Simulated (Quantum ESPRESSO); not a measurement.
# AlCr2: parallel and opposed starts

Does AlCr2 prefer parallel or opposed moments, or none?

Program: Quantum ESPRESSO 7.5. Level of theory: PBEsol; plane waves with GBRV 1.5 PBEsol potentials, no spin-orbit coupling. Results are calculated unless marked as measured.

### 1. The starting structure

It takes space group I4/mmm (No. 139, tetragonal). Conventional cell: a = 2.931 Å, b = 2.931 Å, c = 8.626 Å, α = 90.00°, β = 90.00°, γ = 90.00°. Al has 10 Cr at 2.61 to 2.72 Å nearest. Nearest to Cr lie 4 Cr at 2.36 Å and 5 Al at 2.61 to 2.72 Å. Farther neighbours are not listed.

The cell comes from Materials Project 2023-11-01, a database of computed structures, and need not be the stable phase.

### 2. Run 1, typed as ferro ++

The signs are those of the starting moments on the seeded atoms, the atoms that are given a moment.

Contents of pw.in:

```
&CONTROL
  calculation = 'scf'
  prefix = 'pwscf'
  outdir = './tmp'
  pseudo_dir = './pseudo'
  disk_io = 'nowf'
/
&SYSTEM
  ibrav = 0
  nat = 3
  ntyp = 2
  ecutwfc = 40
  ecutrho = 280
  nbnd = 26
  occupations = 'smearing'
  smearing = 'fd'
  degauss = 0.00734986
  nspin = 2
  starting_magnetization(1) = 0
  starting_magnetization(2) = 0.1786
/
&ELECTRONS
  conv_thr = 6d-09
  electron_maxstep = 150
  mixing_beta = 0.3
/
ATOMIC_SPECIES
Al     26.9815 al_pbesol_v1.uspp.F.UPF
Cr     51.9961 cr_pbesol_v1.5.uspp.F.UPF
CELL_PARAMETERS angstrom
  -1.4653896680    1.4653896680    4.3128422586
   1.4653896680   -1.4653896680    4.3128422586
   1.4653896680    1.4653896680   -4.3128422586
ATOMIC_POSITIONS crystal
Al      0.0000000000    0.0000000000    0.0000000000
Cr      0.3154927300    0.3154927300    0.0000000000
Cr      0.6845072700    0.6845072700    0.0000000000
K_POINTS automatic
12 12 12 0 0 0
```

Command:

```sh
> OMP_NUM_THREADS=1 mpirun -n 4 pw.x -nk 4 -in pw.in > pw.out
```

The log of the run:

```text
Program PWSCF v.7.5 starts

     Message from routine setup:
     using ibrav=0 with symmetry is DISCOURAGED, use correct ibrav instead

     K-points division:     npool     =       4
     Subspace diagonalization in iterative solution of the eigenvalue problem:

     G-vector sticks info
     --------------------
     sticks:   dense  smooth     PW     G-vecs:    dense   smooth      PW
     Sum        1419     811    321                19719     8529    2105

     Using Slab Decomposition

     bravais-lattice index     =            0
     lattice parameter (alat)  =       9.0422  a.u.
     unit-cell volume          =     249.9922 (a.u.)^3
     number of atoms/cell      =            3
     number of atomic types    =            2
     number of electrons       =        31.00
     number of Kohn-Sham states=           26
     kinetic-energy cutoff     =      40.0000  Ry
     charge density cutoff     =     280.0000  Ry
     scf convergence threshold =      6.0E-09
     mixing beta               =       0.3000
     number of iterations used =            8  plain     mixing
     Exchange-correlation= SLA  PW   PSX  PSC
                           (   1   4  10   8   0   0   0)

     celldm(1)=   9.042165  celldm(2)=   0.000000  celldm(3)=   0.000000
     celldm(4)=   0.000000  celldm(5)=   0.000000  celldm(6)=   0.000000

     crystal axes: (cart. coord. in units of alat)
               a(1) = (  -0.306252   0.306252   0.901343 )
               a(2) = (   0.306252  -0.306252   0.901343 )
               a(3) = (   0.306252   0.306252  -0.901343 )

     reciprocal axes: (cart. coord. in units 2 pi/alat)
               b(1) = (  0.000000  1.632640  0.554728 )
               b(2) = (  1.632640  0.000000  0.554728 )
               b(3) = (  1.632640  1.632640  0.000000 )

     PseudoPot. # 1 for Al read from file:
     al_pbesol_v1.uspp.F.UPF
     Pseudo is Ultrasoft + core correction, Zval =  3.0
     Generated by new atomic code, or converted to UPF format
     Using radial grid of  893 points,  3 beta functions with:
                l(1) =   0
                l(2) =   1
                l(3) =   2
     Q(r) pseudized with  8 coefficients,  rinner =    0.900   0.900   0.900
                                                       0.900   0.900

     PseudoPot. # 2 for Cr read from file:
     cr_pbesol_v1.5.uspp.F.UPF
     Pseudo is Ultrasoft + core correction, Zval = 14.0
     Generated by new atomic code, or converted to UPF format
     Using radial grid of  857 points,  6 beta functions with:
                l(1) =   0
                l(2) =   0
                l(3) =   1
                l(4) =   1
                l(5) =   2
                l(6) =   2
     Q(r) pseudized with  8 coefficients,  rinner =    0.950   0.950   0.950
                                                       0.950   0.950

     atomic species   valence    mass     pseudopotential
     Al                3.00    26.98150     Al( 1.00)
     Cr               14.00    51.99610     Cr( 1.00)

     Starting magnetic structure
     atomic species   magnetization
     Al              0.000
     Cr              0.179

     16 Sym. Ops., with inversion, found

   Cartesian axes

     site n.     atom                  positions (alat units)
         1        Al     tau(   1) = (   0.0000000   0.0000000   0.0000000  )
         2        Cr     tau(   2) = (  -0.0000000  -0.0000000   0.5687342  )
         3        Cr     tau(   3) = (   0.0000000   0.0000000   1.2339514  )

     number of k points=   163  Fermi-Dirac smearing, width (Ry)=  0.0073

     Number of k-points >= 100: set verbosity='high' to print them.

     Dense  grid:    19719 G-vectors     FFT dimensions: (  50,  50,  50)

     Smooth grid:     8529 G-vectors     FFT dimensions: (  40,  40,  40)

     Check: negative core charge=   -0.000007
     Generating pointlists ...
     new r_m :   0.2253 (alat units)  2.0368 (a.u.) for type    1
     new r_m :   0.2035 (alat units)  1.8399 (a.u.) for type    2

     Initial potential from superposition of free atoms

     starting charge      28.9976, renormalised to      31.0000

     negative rho (up, down):  4.013E-04 2.777E-04
     Starting wfcs are   24 randomized atomic wfcs +    2 random wfcs

     Self-consistent Calculation

     iteration #  1     ecut=    40.00 Ry     beta= 0.30
     Davidson diagonalization with overlap
     ethr =  1.00E-02,  avg # of iterations =  5.6

     negative rho (up, down):  7.763E-04 1.274E-03

     total energy              =    -356.19038182 Ry
     estimated scf accuracy    <       5.70335150 Ry

     total magnetization       =     1.22 Bohr mag/cell
     absolute magnetization    =     1.35 Bohr mag/cell

     iteration #  2     ecut=    40.00 Ry     beta= 0.30
     Davidson diagonalization with overlap
     ethr =  1.00E-02,  avg # of iterations =  2.2

     negative rho (up, down):  3.694E-04 1.337E-03

     total energy              =    -357.29606898 Ry
     estimated scf accuracy    <       0.86753292 Ry

     total magnetization       =     2.10 Bohr mag/cell
     absolute magnetization    =     2.21 Bohr mag/cell

     iteration #  3     ecut=    40.00 Ry     beta= 0.30
     Davidson diagonalization with overlap
     ethr =  2.80E-03,  avg # of iterations =  1.3

     negative rho (up, down):  2.509E-04 1.685E-03

     total energy              =    -357.43362992 Ry
     estimated scf accuracy    <       0.09395036 Ry

     total magnetization       =     1.44 Bohr mag/cell
     absolute magnetization    =     1.61 Bohr mag/cell

     [... further iterations left out ...]

     iteration # 11     ecut=    40.00 Ry     beta= 0.30
     Davidson diagonalization with overlap
     ethr =  3.47E-08,  avg # of iterations =  2.3

     negative rho (up, down):  3.484E-04 3.507E-04

     total energy              =    -357.47392622 Ry
     estimated scf accuracy    <       0.00000085 Ry

     total magnetization       =    -0.00 Bohr mag/cell
     absolute magnetization    =     0.01 Bohr mag/cell

     iteration # 12     ecut=    40.00 Ry     beta= 0.30
     Davidson diagonalization with overlap
     ethr =  2.75E-09,  avg # of iterations =  2.0

     negative rho (up, down):  3.491E-04 3.497E-04

     total energy              =    -357.47392820 Ry
     estimated scf accuracy    <       0.00000045 Ry

     total magnetization       =     0.01 Bohr mag/cell
     absolute magnetization    =     0.01 Bohr mag/cell

     iteration # 13     ecut=    40.00 Ry     beta= 0.30
     Davidson diagonalization with overlap
     ethr =  1.47E-09,  avg # of iterations =  2.0

     negative rho (up, down):  3.495E-04 3.493E-04

     total energy              =    -357.47392888 Ry
     estimated scf accuracy    <       0.00000003 Ry

     total magnetization       =     0.00 Bohr mag/cell
     absolute magnetization    =     0.00 Bohr mag/cell

     iteration # 14     ecut=    40.00 Ry     beta= 0.30
     Davidson diagonalization with overlap
     ethr =  1.10E-10,  avg # of iterations =  2.3

     negative rho (up, down):  3.495E-04 3.493E-04

     Magnetic moment per site  (integrated on atomic sphere of radius R)
     atom   1 (R=0.225)  charge=  1.5051  magn=  0.0001
     atom   2 (R=0.203)  charge= 11.9932  magn= -0.0002
     atom   3 (R=0.203)  charge= 11.9932  magn= -0.0002

     End of self-consistent calculation

     Number of k-points >= 100: set verbosity='high' to print the bands.

     the Fermi energy is    15.3327 ev

!    total energy              =    -357.47392901 Ry
     estimated scf accuracy    <          3.5E-09 Ry
     smearing contrib. (-TS)   =      -0.00596954 Ry
     internal energy E=F+TS    =    -357.46795947 Ry

     The total energy is F=E-TS. E is the sum of the following terms:
     one-electron contribution =    -190.20720408 Ry
     hartree contribution      =     109.60044523 Ry
     xc contribution           =     -48.85878764 Ry
     ewald contribution        =    -228.00241297 Ry

     total magnetization       =    -0.00 Bohr mag/cell
     absolute magnetization    =     0.00 Bohr mag/cell

     convergence has been achieved in  14 iterations

=------------------------------------------------------------------------------=
   JOB DONE.
=------------------------------------------------------------------------------=
```

Run time: 78 s. Hardware: 4 MPI ranks of Intel Xeon Platinum 8488C (Sapphire Rapids), shared host; peak memory 0.49 GiB; 5.2 min of CPU time.

Spin moment in the atom's sphere by atom:

```csv
atom,spin moment in the atom's sphere (μB)
Al1,0.0001
Cr2,-0.0002
Cr3,-0.0002
```

This step gave:

* smearing term TS: 0.08122 eV
* magnetization: 0 μB
* absolute magnetization: 0 μB
* final state: non-magnetic

### 3. Run 2, typed as antiferro +−

pw.in, as its differences from that of step 2:

```diff
@@ -10,6 +10,6 @@
   nat = 3
-  ntyp = 2
+  ntyp = 3
   ecutwfc = 40
   ecutrho = 280
-  nbnd = 26
+  nbnd = 23
   occupations = 'smearing'
@@ -20,2 +20,3 @@
   starting_magnetization(2) = 0.1786
+  starting_magnetization(3) = -0.1786
 /
@@ -28,3 +29,4 @@
 Al     26.9815 al_pbesol_v1.uspp.F.UPF
-Cr     51.9961 cr_pbesol_v1.5.uspp.F.UPF
+Cr1    51.9961 cr_pbesol_v1.5.uspp.F.UPF
+Cr2    51.9961 cr_pbesol_v1.5.uspp.F.UPF
 CELL_PARAMETERS angstrom
@@ -35,4 +37,4 @@
 Al      0.0000000000    0.0000000000    0.0000000000
-Cr      0.3154927300    0.3154927300    0.0000000000
-Cr      0.6845072700    0.6845072700    0.0000000000
+Cr1     0.3154927300    0.3154927300    0.0000000000
+Cr2     0.6845072700    0.6845072700    0.0000000000
 K_POINTS automatic
```

The log of the run:

```text
[banner, memory and clock lines left out]
Program PWSCF v.7.5 starts

     Message from routine setup:
     using ibrav=0 with symmetry is DISCOURAGED, use correct ibrav instead

     bravais-lattice index     =            0
     lattice parameter (alat)  =       9.0422  a.u.
     unit-cell volume          =     249.9922 (a.u.)^3
     number of atoms/cell      =            3
     number of atomic types    =            3
     number of electrons       =        31.00
     number of Kohn-Sham states=           23
     kinetic-energy cutoff     =      40.0000  Ry
     charge density cutoff     =     280.0000  Ry
     scf convergence threshold =      6.0E-09
     mixing beta               =       0.3000
     number of iterations used =            8  plain     mixing
     Exchange-correlation= SLA  PW   PSX  PSC
                           (   1   4  10   8   0   0   0)

     celldm(1)=   9.042165  celldm(2)=   0.000000  celldm(3)=   0.000000
     celldm(4)=   0.000000  celldm(5)=   0.000000  celldm(6)=   0.000000

     crystal axes: (cart. coord. in units of alat)
               a(1) = (  -0.306252   0.306252   0.901343 )
               a(2) = (   0.306252  -0.306252   0.901343 )
               a(3) = (   0.306252   0.306252  -0.901343 )

     reciprocal axes: (cart. coord. in units 2 pi/alat)
               b(1) = (  0.000000  1.632640  0.554728 )
               b(2) = (  1.632640  0.000000  0.554728 )
               b(3) = (  1.632640  1.632640  0.000000 )

     PseudoPot. # 1 for Al read from file:
     al_pbesol_v1.uspp.F.UPF
     Pseudo is Ultrasoft + core correction, Zval =  3.0

     PseudoPot. # 2 for Cr read from file:
     cr_pbesol_v1.5.uspp.F.UPF
     Pseudo is Ultrasoft + core correction, Zval = 14.0

     PseudoPot. # 3 for Cr read from file:
     cr_pbesol_v1.5.uspp.F.UPF
     Pseudo is Ultrasoft + core correction, Zval = 14.0

     atomic species   valence    mass     pseudopotential
     Al                3.00    26.98150     Al( 1.00)
     Cr1              14.00    51.99610     Cr( 1.00)
     Cr2              14.00    51.99610     Cr( 1.00)

     Starting magnetic structure
     atomic species   magnetization
     Al              0.000
     Cr1             0.179
     Cr2            -0.179

      8 Sym. Ops. (no inversion) found

   Cartesian axes

     site n.     atom                  positions (alat units)
         1        Al     tau(   1) = (   0.0000000   0.0000000   0.0000000  )
         2        Cr1    tau(   2) = (  -0.0000000  -0.0000000   0.5687342  )
         3        Cr2    tau(   3) = (   0.0000000   0.0000000   1.2339514  )

     number of k points=   163  Fermi-Dirac smearing, width (Ry)=  0.0073

     Number of k-points >= 100: set verbosity='high' to print them.

     Dense  grid:    19719 G-vectors     FFT dimensions: (  50,  50,  50)

     Smooth grid:     8529 G-vectors     FFT dimensions: (  40,  40,  40)

     Check: negative core charge=   -0.000007
     Generating pointlists ...
     new r_m :   0.2253 (alat units)  2.0368 (a.u.) for type    1
     new r_m :   0.2035 (alat units)  1.8399 (a.u.) for type    2
     new r_m :   0.2035 (alat units)  1.8399 (a.u.) for type    3

     Initial potential from superposition of free atoms

     starting charge      28.9976, renormalised to      31.0000

     negative rho (up, down):  3.395E-04 3.395E-04
     Starting wfcs are   24 randomized atomic wfcs

     Self-consistent Calculation

     iteration #  1     ecut=    40.00 Ry     beta= 0.30
     Davidson diagonalization with overlap
     ethr =  1.00E-02,  avg # of iterations =  5.1

     negative rho (up, down):  1.016E-03 1.016E-03

     total energy              =    -356.30852355 Ry
     estimated scf accuracy    <       5.42202292 Ry

     total magnetization       =    -0.00 Bohr mag/cell
     absolute magnetization    =     1.68 Bohr mag/cell

     iteration #  2     ecut=    40.00 Ry     beta= 0.30
     Davidson diagonalization with overlap
     ethr =  1.00E-02,  avg # of iterations =  2.8

     negative rho (up, down):  1.027E-03 1.028E-03

     total energy              =    -357.36775697 Ry
     estimated scf accuracy    <       0.62630867 Ry

     total magnetization       =     0.00 Bohr mag/cell
     absolute magnetization    =     3.23 Bohr mag/cell

     [... further iterations left out ...]

     iteration # 19     ecut=    40.00 Ry     beta= 0.30
     Davidson diagonalization with overlap
     ethr =  1.31E-10,  avg # of iterations =  2.2

     negative rho (up, down):  3.494E-04 3.494E-04

     total energy              =    -357.47392888 Ry
     estimated scf accuracy    <       0.00000002 Ry

     total magnetization       =    -0.00 Bohr mag/cell
     absolute magnetization    =     0.00 Bohr mag/cell

     iteration # 20     ecut=    40.00 Ry     beta= 0.30
     Davidson diagonalization with overlap
     ethr =  5.50E-11,  avg # of iterations =  3.2

     negative rho (up, down):  3.494E-04 3.494E-04

     Magnetic moment per site  (integrated on atomic sphere of radius R)
     atom   1 (R=0.225)  charge=  1.5052  magn=  0.0000
     atom   2 (R=0.203)  charge= 11.9932  magn=  0.0000
     atom   3 (R=0.203)  charge= 11.9932  magn= -0.0001

     End of self-consistent calculation

     Number of k-points >= 100: set verbosity='high' to print the bands.

     the Fermi energy is    15.3327 ev

!    total energy              =    -357.47392901 Ry
     estimated scf accuracy    <          4.1E-09 Ry
     smearing contrib. (-TS)   =      -0.00596954 Ry
     internal energy E=F+TS    =    -357.46795947 Ry

     The total energy is F=E-TS. E is the sum of the following terms:
     one-electron contribution =    -190.20678015 Ry
     hartree contribution      =     109.59996235 Ry
     xc contribution           =     -48.85872870 Ry
     ewald contribution        =    -228.00241297 Ry

     total magnetization       =    -0.00 Bohr mag/cell
     absolute magnetization    =     0.00 Bohr mag/cell

     convergence has been achieved in  20 iterations
```

Elapsed: 1.7 min, on 4 MPI ranks; peak memory 0.49 GiB; 6.9 min of CPU time.

Spin moment in the atom's sphere by atom:

```csv
atom,spin moment in the atom's sphere (μB)
Al1,0.0000
Cr2,0.0000
Cr3,-0.0001
```

Read from the output:

```yaml
smearing_term_ts: 0.08122 eV
magnetization: 0 μB
absolute_magnetization: 0 μB
final_state: non-magnetic
```

(Continued in part 2 of 2.)

[Logs and program files are shortened in this print: banners, set-up blocks, solver, clock and traceback lines can be left out without a mark of their own.]

[Logs are printed without paths, hosts, clocks, repeated set-up lines and the standing remarks that a program may print on its own settings, such as how far it seeks lower states.]

[Hosts, paths, dates, database ids (printed as entryN), source tags and the programs' standing remarks are cut or masked in the printed files.]

[Where a cell is said to come from a database of computed structures, the database is the Materials Project.]
